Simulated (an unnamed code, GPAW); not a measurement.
CdIBr sheet (P3m1):

```
I Cd Br
1.0
     4.20739    0.00000    0.00000
     2.10369    3.64371    0.00000
     0.00000    0.00000   19.11167
I Cd Br
1 1 1
Cartesian
  2.1037 3.6437 11.1921
  4.2074 2.4291 9.4302
  2.1037 1.2146 7.9196
```

How large are the leading components of χ(2) far below the gap, by density functional theory with PBE, without spin-orbit coupling?

By program:

```csv
component,"GPAW, PBE, without local fields, mesh 16×16×1 (nm·pm/V)"
xxy,6.0
xxz,6.2
zxx,17.5
zzz,8.0
```

Sizes are given without sign. The space group P3m1 has no centre of inversion. Far below the gap xxz and zxx should agree (Kleinman symmetry); where they don't, the sum isn't converged. A semilocal gap that is too small makes χ(2) too large.

Cells made by substitution are models, which may or may not match a known phase.

Measured cost of this study's runs, whether or not they are used above (PBE, CdIBr, 3 atoms), all on 1 thread of Arm Neoverse V2, shared host:

| program | run | k-mesh | cutoff | wall time |
| --- | --- | --- | --- | --- |
| unnamed code | cell relaxation | 6×6×1 | 420 eV | 52 s |

Each time is that of one step. Some steps read the files of earlier runs, which need not all be listed here.

[Logs are printed without paths, hosts, clocks, repeated set-up lines and the standing remarks that a program may print on its own settings, such as how far it seeks lower states.]
